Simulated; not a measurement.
# Bands by layer and vacuum level of monolayer CrBrO, part 2 of 4

Wanted: the bands by layer, the work function or ionisation potential, and valence spectra of monolayer CrBrO.

DFT, r2SCAN+U, plane-wave PAW, default files, scalar-relativistic.

So far, gap on the k-mesh (eV): step 2 (the crystal that the slab is cut from) 1.67.

### Step 3. Relaxing the atoms

System of this step: CrBrO. The cell holds 6 atoms: 2 Br, 2 Cr and 2 O. Cell: a = 3.232 Å, b = 3.863 Å, c = 20.350 Å, α = 90.0°, β = 90.0°, γ = 90.0°. It derives from CrBrO. How the cell was made: sheets cut from a layered crystal; 1 sheet. Regions: L1, 1 atom (1 Br); L2, 1 atom (1 Cr); L3, 1 atom (1 O); in, 2 atoms (1 O and 1 Cr); rest, 1 atom (1 Br). Vacuum lies along c.

Levels and vacuum steps follow bond lengths, so the atoms are relaxed first. A dispersion term is on.

File input.yaml:

```yaml
crystal:
  lattice:
    - [3.232, 0.0, 0.0]
    - [0.0, 3.863, 0.0]
    - [0.0, 0.0, 20.3504]
  atoms:
    - { symbol: Br, position: [0.0, 0.5, 0.631456876] }
    - { symbol: Cr, position: [0.5, 0.5, 0.541901879], spin: 3.0 }
    - { symbol: O, position: [0.5, 0.0, 0.514378096] }
    - { symbol: O, position: [0.0, 0.5, 0.485621904] }
    - { symbol: Cr, position: [0.0, 0.0, 0.458098121], spin: 3.0 }
    - { symbol: Br, position: [0.5, 0.0, 0.368543124] }
magnetization:
  spin_polarized: true
kpoints:
  mp_grid: { grid: [6, 6, 1] }
scf:
  occupations: { method: fermi_dirac, width: 0.02 }
  n_extra_bands: 8
hamiltonian:
  xc: r2scan
  pseudopotentials: { kind: paw }
  dispersion: d3bj
  hubbard: [{ species: Cr, l: d, u_eff: 1.9 }]
output:
  forces: true
  write_potential: true
  volumetric_format: []
relax:
  f_tol: 0.03
  max_steps: 45
  cell: { fix: [c, alpha, beta] }
```

The run is started by

```sh
$ dft run input.yaml --threads 4 --pin off --max-ram 12288MiB --backend cpu --events-out ev --progress --plain --runs-dir out
```

Numbers of over 12 decimals in the logs are rounded to 6 here.

The log of the run:

```text
Warning: the band count 35 (scf.n_extra_bands) hosts the net moment |M| = 6.0000 μB (N_el = 54) but caps the reachable moment at 2·n_bands − N_el = 16.0000 μB, below the 36 bands that the automatic rule leaves for it — a moment growing past the seed, or the majority channel's smearing tail, pins there with fewer empty majority states than that count leaves; raise or omit scf.n_extra_bands unless the cap is intended
Warning: the engine holds no damping parameters fitted to this dispersion correction and functional, so the run takes those fitted to r2scan beside the three-body term, which d3bj leaves out (hamiltonian.dispersion, under Limitations)
[...]
Crystal: 6 atoms, lattice volume = 254.079 Å³
Basis set: ecut = 500 eV, 6403 PW (Γ), exchange–correlation on 96×120×600 points (64 copies of the dense FFT grid, shifted against one another)
Bands: 35, of which v1, the nominal top of the filled ones, is band 27 counted from 1 (26 counted from 0)
Symmetry: 8 space group operations
[...]
k-points: 16 of 36
[...]
Starting moments: Σ|m| = 6 μB on 2 of 6 sites
[...]
SCF iter   1: F=—  HF=-13496.994838 eV  |F-HF|=—  |Δ(HF+E_count)|=         —  Δρ=5.93e-2 (↑5.21e-2 ↓5.93e-2)  dr2=3.16e1  dr2_τ=4.61e-1  dr2_m=4.56e-1  M=6.000 μB ∫|m|=6.315 μB  β_m=1.00  ethr=3.10e-3  ⟨swp⟩=11.1  Hψ=5932  notcnv=0
[...]
SCF iter  13: F=-13491.932371 eV  HF=-13491.932371 eV  |F-HF|=8.79e-8  |Δ(HF+E_count)|=   6.99e-7  Δρ=2.55e-6 (↑2.50e-6 ↓2.55e-6)  dr2=4.76e-8  dr2_τ=1.18e-9  dr2_m=7.44e-10  M=6.000 μB ∫|m|=6.340 μB  ethr=1.85e-10  ⟨swp⟩=10.8  Hψ=8070  notcnv=0
SCF 1 converged in 13 iterations: F = -13491.932371 eV  dr2 = 4.76e-8
[...]
relax step   1: F+E_penalty+E_count = -13491.93237096 eV  Δ(F+E_penalty+E_count) = +0.000e0 eV  max|allowed force component| = 1.377e0 eV/Å  Δτ_max = 0.0000 Å  P = +1.818 GPa  Ω = 254.079 Å³  fix = [c, alpha, beta]  reactions: c +2.189 GPa  (13 SCF iters, dr2 threshold 1.00e-7 eV, accepted)
Crystal: 6 atoms, lattice volume = 258.741 Å³
Basis set: ecut = 500 eV, 6539 PW (Γ), exchange–correlation on 96×120×600 points (64 copies of the dense FFT grid, shifted against one another)
[...]
Starting moments: Σ|m| = 6 μB on 2 of 6 sites; this step starts from the density that it was given
[...]
SCF iter   9: F=-13492.087144 eV  HF=-13492.087144 eV  |F-HF|=8.45e-8  |Δ(HF+E_count)|=   8.70e-7  Δρ=4.52e-6 (↑4.52e-6 ↓4.18e-6)  dr2=7.04e-8  dr2_τ=2.85e-9  dr2_m=4.61e-9  M=6.000 μB ∫|m|=6.379 μB  ethr=1.11e-9  ⟨swp⟩=10.3  Hψ=7991  notcnv=0
SCF 2 converged in 9 iterations: F = -13492.087144 eV  dr2 = 7.04e-8
relax step   2: F+E_penalty+E_count = -13492.08714442 eV  Δ(F+E_penalty+E_count) = -1.548e-1 eV  max|allowed force component| = 5.639e-1 eV/Å  Δτ_max = 0.0661 Å  P = +0.304 GPa  Ω = 258.741 Å³  energy of the carried Pulay correction = -8.768e-4 eV  fix = [c, alpha, beta]  reactions: c +0.366 GPa  (9 SCF iters, dr2 threshold 6.00e-7 eV, accepted)
Crystal: 6 atoms, lattice volume = 260.569 Å³
Basis set: ecut = 500 eV, 6557 PW (Γ), exchange–correlation on 96×120×600 points (64 copies of the dense FFT grid, shifted against one another)
[...]
SCF iter   7: F=-13492.125247 eV  HF=-13492.125247 eV  |F-HF|=5.08e-7  |Δ(HF+E_count)|=   2.48e-6  Δρ=1.05e-5 (↑1.05e-5 ↓9.12e-6)  dr2=5.37e-7  dr2_τ=1.44e-8  dr2_m=1.75e-8  M=6.000 μB ∫|m|=6.400 μB  ethr=1.11e-9  ⟨swp⟩=11.0  Hψ=8462  notcnv=0
SCF 3 converged in 7 iterations: F = -13492.125247 eV  dr2 = 5.37e-7
relax step   3: F+E_penalty+E_count = -13492.12524746 eV  Δ(F+E_penalty+E_count) = -3.810e-2 eV  max|allowed force component| = 1.437e-1 eV/Å  Δτ_max = 0.0280 Å  P = -0.071 GPa  Ω = 260.569 Å³  energy of the carried Pulay correction = -1.216e-3 eV  fix = [c, alpha, beta]  reactions: c +0.092 GPa  (7 SCF iters, dr2 threshold 6.00e-7 eV, accepted)
[...]
relax step   4: F+E_penalty+E_count = -13492.12959492 eV  Δ(F+E_penalty+E_count) = -4.347e-3 eV  max|allowed force component| = 1.809e-2 eV/Å  Δτ_max = 0.0111 Å  P = +0.003 GPa  Ω = 259.265 Å³  energy of the carried Pulay correction = -9.744e-4 eV  fix = [c, alpha, beta]  reactions: c -0.063 GPa  (7 SCF iters, dr2 threshold 6.00e-7 eV, accepted)
[...]
relax step   5: F+E_penalty+E_count = -13492.12964012 eV  Δ(F+E_penalty+E_count) = -4.521e-5 eV  max|allowed force component| = 4.559e-3 eV/Å  Δτ_max = 0.0049 Å  P = +0.006 GPa  Ω = 259.669 Å³  energy of the carried Pulay correction = -1.049e-3 eV  fix = [c, alpha, beta]  reactions: c +0.016 GPa  (8 SCF iters, dr2 threshold 7.60e-9 eV, accepted)
Basis set: ecut = 500 eV, 6541 PW (Γ), exchange–correlation on 100×120×600 points (64 copies of the dense FFT grid, shifted against one another)
[...]
SCF iter   1: F=—  HF=-13492.129284 eV  |F-HF|=—  |Δ(HF+E_count)|=         —  Δρ=7.65e-5 (↑7.65e-5 ↓3.81e-5)  dr2=7.34e-7  dr2_τ=2.95e-7  dr2_m=3.49e-6  M=6.000 μB ∫|m|=6.399 μB  β_m=1.00  ethr=1.23e-6  ⟨swp⟩=4.2  Hψ=9619  notcnv=0
eigensolver tolerance schedule: the retry pair's looser diagonalisation over-reported the residual by 904.45 of it (diagonalisation noise at 0.56 of the residual, at the tolerance the schedule requests for it); recorded, not acted on — ethr = c·dr2/N_el stays at c = 1.0e-1
[...]
SCF iter   2: F=—  HF=-13492.130070 eV  |F-HF|=—  |Δ(HF+E_count)|=   7.86e-4  Δρ=3.30e-5 (↑3.30e-5 ↓3.29e-5)  dr2=4.30e-7  dr2_τ=1.29e-5  dr2_m=3.50e-9  M=6.000 μB ∫|m|=6.399 μB  β_m=1.00  ethr=1.36e-9  ⟨swp⟩=3.7  Hψ=3142  notcnv=0  κ⁻¹=1.0e0(r=1)
[...]
SCF iter  11: F=-13492.130670 eV  HF=-13492.130670 eV  |F-HF|=2.91e-11  |Δ(HF+E_count)|=  8.91e-10  Δρ=1.38e-8 (↑1.37e-8 ↓1.38e-8)  dr2=2.11e-12  dr2_τ=3.74e-14  dr2_m=3.33e-15  M=6.000 μB ∫|m|=6.399 μB  ethr=1.00e-12  ⟨swp⟩=7.0  Hψ=5850  notcnv=0
SCF 6 converged in 11 iterations: F = -13492.130670 eV  dr2 = 2.11e-12
relax step   6: F+E_penalty+E_count = -13492.13066954 eV  Δ(F+E_penalty+E_count) = -1.029e-3 eV  max|allowed force component| = 4.550e-3 eV/Å  Δτ_max = 0.0000 Å  P = +0.005 GPa  Ω = 259.669 Å³  fix = [c, alpha, beta]  reactions: c +0.014 GPa  stress off target by 1.28e-2 GPa on what of the cell is left free  SCF on the basis re-selected at this cell (its energy is not comparable with the rows above)  (11 SCF iters)
basis re-selected at this cell: Δ(F+E_penalty+E_count) = -1.029e-3 eV, ΔP = -0.001 GPa vs the last step (what re-selecting the basis moved, of the pressure what is left beyond the Pulay correction that the steps carried, after the strain that the cell walked since its last selection, with what the two solves' SCF thresholds leave and, on support functions, any second-order correction that the steps lacked; it is no measure of the basis error at this ecutwfc). The dense FFT grid was sized anew with the basis: this SCF ran on 25×30×150 points, the steps before it on 24×30×150, so part of this shift can come from that change (see relax.cell in the input reference). [rest of the remark cut]
WARN: The output density's exchange-correlation potential varies sharply where the density is thin. Do not read a vacuum level from v_tot or v_xc, or from such a field of the output density. On a cell that repeats whose density bears no net charge and no dipole along the vacuum's axis use v_es (v_loc + v_h of the components); under efield.dipole_correction with no amplitude use v_es + v_field, which holds any externa [...]
SCF converged after 11 iterations
Stability not checked: this state was not tested for a lower state beside it, because the mixer in use, unlike msr1, does not test its closes by its own steps (another_mixer; see scf.mixing.algorithm and scf.lower_state_search)
an eigenvalue changed by more than its tolerance at an iteration that met the thresholds in force, so the SCF went on 2 times, its first undamped step at iteration 10: the last check found none over its tolerance
Magnetization: 6.0000 μB (30.0000 up, 24.0000 down)
Absolute magnetization: 6.3979 μB (∫|ρ↑−ρ↓|, with the PAW one-centre terms)
[...]
Per-site moments (μB) at R_I (Å): [(-0.034364, 1.022015), (2.502734, 0.817473), (-0.013101, 0.817473), (-0.013101, 0.817473), (2.502734, 0.817473), (-0.034364, 1.022015)]
Free energy (F): -13492.130670 eV
[...]
Internal energy: -13492.130670 eV  (E = F + TS)
E sigma→0 (E₀):  -13492.130670 eV
Fermi energy:    -0.492065 eV
[...]
--- Forces (eV/Å), atoms counted from 1 ---
  atom   1  Br     0.00000000     0.00000000     0.00415337
  atom   2  Cr     0.00000000     0.00000000     0.00454955
  atom   3  O     -0.00000000     0.00000000     0.00108697
  atom   4  O      0.00000000     0.00000000    -0.00108697
  atom   5  Cr     0.00000000     0.00000000    -0.00454955
  atom   6  Br     0.00000000     0.00000000    -0.00415337
  max |Σ_I F_I| component: 1.38e-30 eV/Å
--- Stress (GPa, compression-positive) ---
       -0.012785       0.000000       0.000000
        0.000000       0.012757       0.000000
        0.000000       0.000000       0.013837
  P = ⅓ Tr σ = 0.0046 GPa (0.046 kbar)
--- Band table (eV; the first three rows and the last of 32) ---
  k-point 0 ↑: bands = [... 23 lower, -3.6229, -3.4542, -2.7032, -2.4597, -2.1824, -1.7348, -1.4197, 0.7194, ... 4 higher]
  k-point 1 ↑: bands = [... 23 lower, -3.5712, -3.2890, -2.5996, -2.3063, -2.2265, -2.1221, -1.8831, 0.9890, ... 4 higher]
  k-point 2 ↑: bands = [... 23 lower, -3.3803, -3.0821, -2.6529, -2.5029, -2.3284, -2.0540, -2.0222, 1.3765, ... 4 higher]
  k-point 15 ↓: bands = [... 23 lower, -3.2056, 2.3810, 2.3810, 2.6909, 2.6909, 2.9783, 2.9783, 3.2243, ... 4 higher]
Occupation matrices written to <dir>
--- The result so far, ahead of a search for a lower minimum behind the relaxation; the run's own can be another ---
--- Relaxed structure (5 steps of the walk, 5 accepted, 1 SCFs on fresh bases) ---
  F+E_penalty+E_count = -13492.13066954 eV   max|allowed force component| = 4.550e-3 eV/Å   (the final SCF, on the basis selected at the relaxed cell)
  cell:  # Å, volume = 259.6689 Å³
    - [3.298400, 0.0, 0.0]
    - [0.0, 3.868510, 0.0]
    - [0.0, 0.0, 20.3504]
  atoms:
    - { symbol: Br, position: [0, 0.5, 0.631531] }
    - { symbol: Cr, position: [0.5, 0.5, 0.540674] }
    - { symbol: O, position: [0.5, 0.0, 0.519481] }
    - { symbol: O, position: [0, 0.5, 0.480519] }
    - { symbol: Cr, position: [0, 0.0, 0.459326] }
    - { symbol: Br, position: [0.5, 0.0, 0.368469] }
--- Search for a lower minimum behind the relaxation: the rows below count on from the relaxation's ---
SCF iter   1: F=-13472.399791 eV  HF=-13496.679876 eV  |F-HF|=2.43e1  |Δ(HF+E_count)|=         —  Δρ=6.25e-2 (↑6.25e-2 ↓4.83e-2)  dr2=3.13e1  dr2_τ=4.68e-1  dr2_m=7.69e-1  M=6.000 μB ∫|m|=6.286 μB  β_m=0.30  ethr=3.10e-3  ⟨swp⟩=11.1  Hψ=6030  notcnv=0
[...]
SCF iter  13: F=-13492.130670 eV  HF=-13492.130669 eV  |F-HF|=1.52e-7  |Δ(HF+E_count)|=   8.29e-7  Δρ=3.43e-6 (↑3.43e-6 ↓3.15e-6)  dr2=7.65e-8  dr2_τ=2.46e-9  dr2_m=3.97e-9  M=6.000 μB ∫|m|=6.399 μB  ethr=1.85e-10  ⟨swp⟩=3.0  Hψ=2575  notcnv=0
SCF 1 converged in 13 iterations: F = -13492.130670 eV  dr2 = 7.65e-8
a single-point calculation of the run's input, under the relaxation's own `scf.mixing.negative_modes` where the relaxation goes by `scf.lower_state_search: light` itself or types `scf.max_iter`, was made at the relaxed geometry, from the atoms, in 13 SCF iterations in all. It converged +0.0 meV from the relaxation's final energy, with moments (-0.03, 2.50, -0.01, -0.01, 2.50, -0.03 Bohr magnetons, atom by atom), which does not count as lower, and the relaxation's result stands. No further magnetic order was relaxed to its end, and one can end lower (see `relax.adjacent_minimum`). Of the state that the single point found these notices stand: [rest of the remark cut]
SCF converged after 11 iterations
[...]
Magnetization: 6.0000 μB (30.0000 up, 24.0000 down)
Absolute magnetization: 6.3979 μB (∫|ρ↑−ρ↓|, with the PAW one-centre terms)
[...]
Per-site moments (μB) at R_I (Å): [(-0.034364, 1.022015), (2.502734, 0.817473), (-0.013101, 0.817473), (-0.013101, 0.817473), (2.502734, 0.817473), (-0.034364, 1.022015)]
Free energy (F): -13492.130670 eV
[...]
Internal energy: -13492.130670 eV  (E = F + TS)
E sigma→0 (E₀):  -13492.130670 eV
Fermi energy:    -0.492065 eV
[...]
--- Forces (eV/Å), atoms counted from 1 ---
  atom   1  Br     0.00000000     0.00000000     0.00415337
  atom   2  Cr     0.00000000     0.00000000     0.00454955
  atom   3  O     -0.00000000     0.00000000     0.00108697
  atom   4  O      0.00000000     0.00000000    -0.00108697
  atom   5  Cr     0.00000000     0.00000000    -0.00454955
  atom   6  Br     0.00000000     0.00000000    -0.00415337
  max |Σ_I F_I| component: 1.38e-30 eV/Å
--- Stress (GPa, compression-positive) ---
       -0.012785       0.000000       0.000000
        0.000000       0.012757       0.000000
        0.000000       0.000000       0.013837
  P = ⅓ Tr σ = 0.0046 GPa (0.046 kbar)
--- Band table (eV; the first three rows and the last of 32) ---
  k-point 0 ↑: bands = [... 23 lower, -3.6229, -3.4542, -2.7032, -2.4597, -2.1824, -1.7348, -1.4197, 0.7194, ... 4 higher]
  k-point 1 ↑: bands = [... 23 lower, -3.5712, -3.2890, -2.5996, -2.3063, -2.2265, -2.1221, -1.8831, 0.9890, ... 4 higher]
  k-point 2 ↑: bands = [... 23 lower, -3.3803, -3.0821, -2.6529, -2.5029, -2.3284, -2.0540, -2.0222, 1.3765, ... 4 higher]
  k-point 15 ↓: bands = [... 23 lower, -3.2056, 2.3810, 2.3810, 2.6909, 2.6909, 2.9783, 2.9783, 3.2243, ... 4 higher]
--- Relaxed structure (5 steps of the walk, 5 accepted, 1 SCFs on fresh bases) ---
[...]
cell:  # Å, volume = 259.6689 Å³
    - [3.298400, 0.0, 0.0]
    - [0.0, 3.868510, 0.0]
    - [0.0, 0.0, 20.3504]
  atoms:
    - { symbol: Br, position: [0, 0.5, 0.631531] }
    - { symbol: Cr, position: [0.5, 0.5, 0.540674] }
    - { symbol: O, position: [0.5, 0.0, 0.519481] }
    - { symbol: O, position: [0, 0.5, 0.480519] }
    - { symbol: Cr, position: [0, 0.0, 0.459326] }
    - { symbol: Br, position: [0.5, 0.0, 0.368469] }
```

Run time: 70 s. Hardware: 4 threads of Intel Xeon Platinum 8488C (Sapphire Rapids), shared host; peak memory 1.5 GiB.

Relaxation path:

| step | energy less that of the first step (eV) | largest force component (eV/Å) | pressure (GPa) | volume (Å³) |
| --- | --- | --- | --- | --- |
| 1 | 0.0000 | 1.3769 | 1.82 | 254.08 |
| 2 | -0.1548 | 0.5639 | 0.30 | 258.74 |
| 3 | -0.1929 | 0.1437 | -0.07 | 260.57 |
| 4 | -0.1972 | 0.0181 | 0.00 | 259.27 |
| 5 | -0.1973 | 0.0046 | 0.01 | 259.67 |
| 6* | -0.1983 | 0.0046 | 0.00 | 259.67 |
| 6* | -0.1983 | 0.0046 | 0.00 | 259.67 |

Relaxation steps marked * repeat the geometry before them on a plane-wave basis chosen anew for their cell, so energy and pressure can jump there.

Forces are held to the 8 operations that the run works with; a distortion that breaks them can't arise in this run.

| cell as run | before | after | change |
| --- | --- | --- | --- |
| a (Å) | 3.232 | 3.298 | +2.1 % |
| b (Å) | 3.863 | 3.869 | +0.1 % |

The atoms that moved most (Å, along periodic axes as changes of fractional coordinates times the final cell, across vacuum about the mean position):

| atom | dx | dy | dz | length |
| --- | --- | --- | --- | --- |
| O3 | 0.000 | 0.000 | 0.104 | 0.104 |
| O4 | 0.000 | 0.000 | -0.104 | 0.104 |
| Cr2 | 0.000 | 0.000 | -0.025 | 0.025 |
| Cr5 | 0.000 | 0.000 | 0.025 | 0.025 |

Final coordinates:

```xyz
6
Lattice="3.2984 0.0000 0.0000 0.0000 3.8685 0.0000 0.0000 0.0000 20.3504" Properties=species:S:1:pos:R:3
Br    0.0000    1.9343   12.8519
Cr    1.6492    1.9343   11.0029
O     1.6492    0.0000   10.5716
O     0.0000    1.9343    9.7788
Cr    0.0000    0.0000    9.3475
Br    1.6492    0.0000    7.4985
```

A gap read on the k-mesh alone can miss the band edges.

This step gave:

```
free energy                                                         : -13492.1307 eV
Fermi energy                                                        : -0.4921 eV
magnetization                                                       : 6.000 μB
absolute magnetization                                              : 6.398 μB
site moments                                                        : -0.03436, 2.503, -0.01310, -0.01310, 2.503, -0.03436 μB
pressure                                                            : 0.004603 GPa
gap on the k-mesh                                                   : 1.869 eV
ionisation potential, upper face                                    : 6.574 eV
upper vacuum level less the lowest empty level (Kohn–Sham affinity) : 4.706 eV
ionisation potential, lower face                                    : 6.574 eV
```

The relaxation ends with a largest force component of 0.0046 eV/Å.

[end of part 2 of 4]

[Logs are printed without paths, hosts, clocks, repeated set-up lines and the standing remarks that a program may print on its own settings, such as how far it seeks lower states.]

[Hosts, paths, dates, database ids (printed as entryN), source tags and the programs' standing remarks are cut or masked in the printed files.]

[Maps of the electrostatic potential energy from the program leave out the sawtooth potential of an applied field or a dipole correction, so their vacuum need not be flat; work functions include it.]
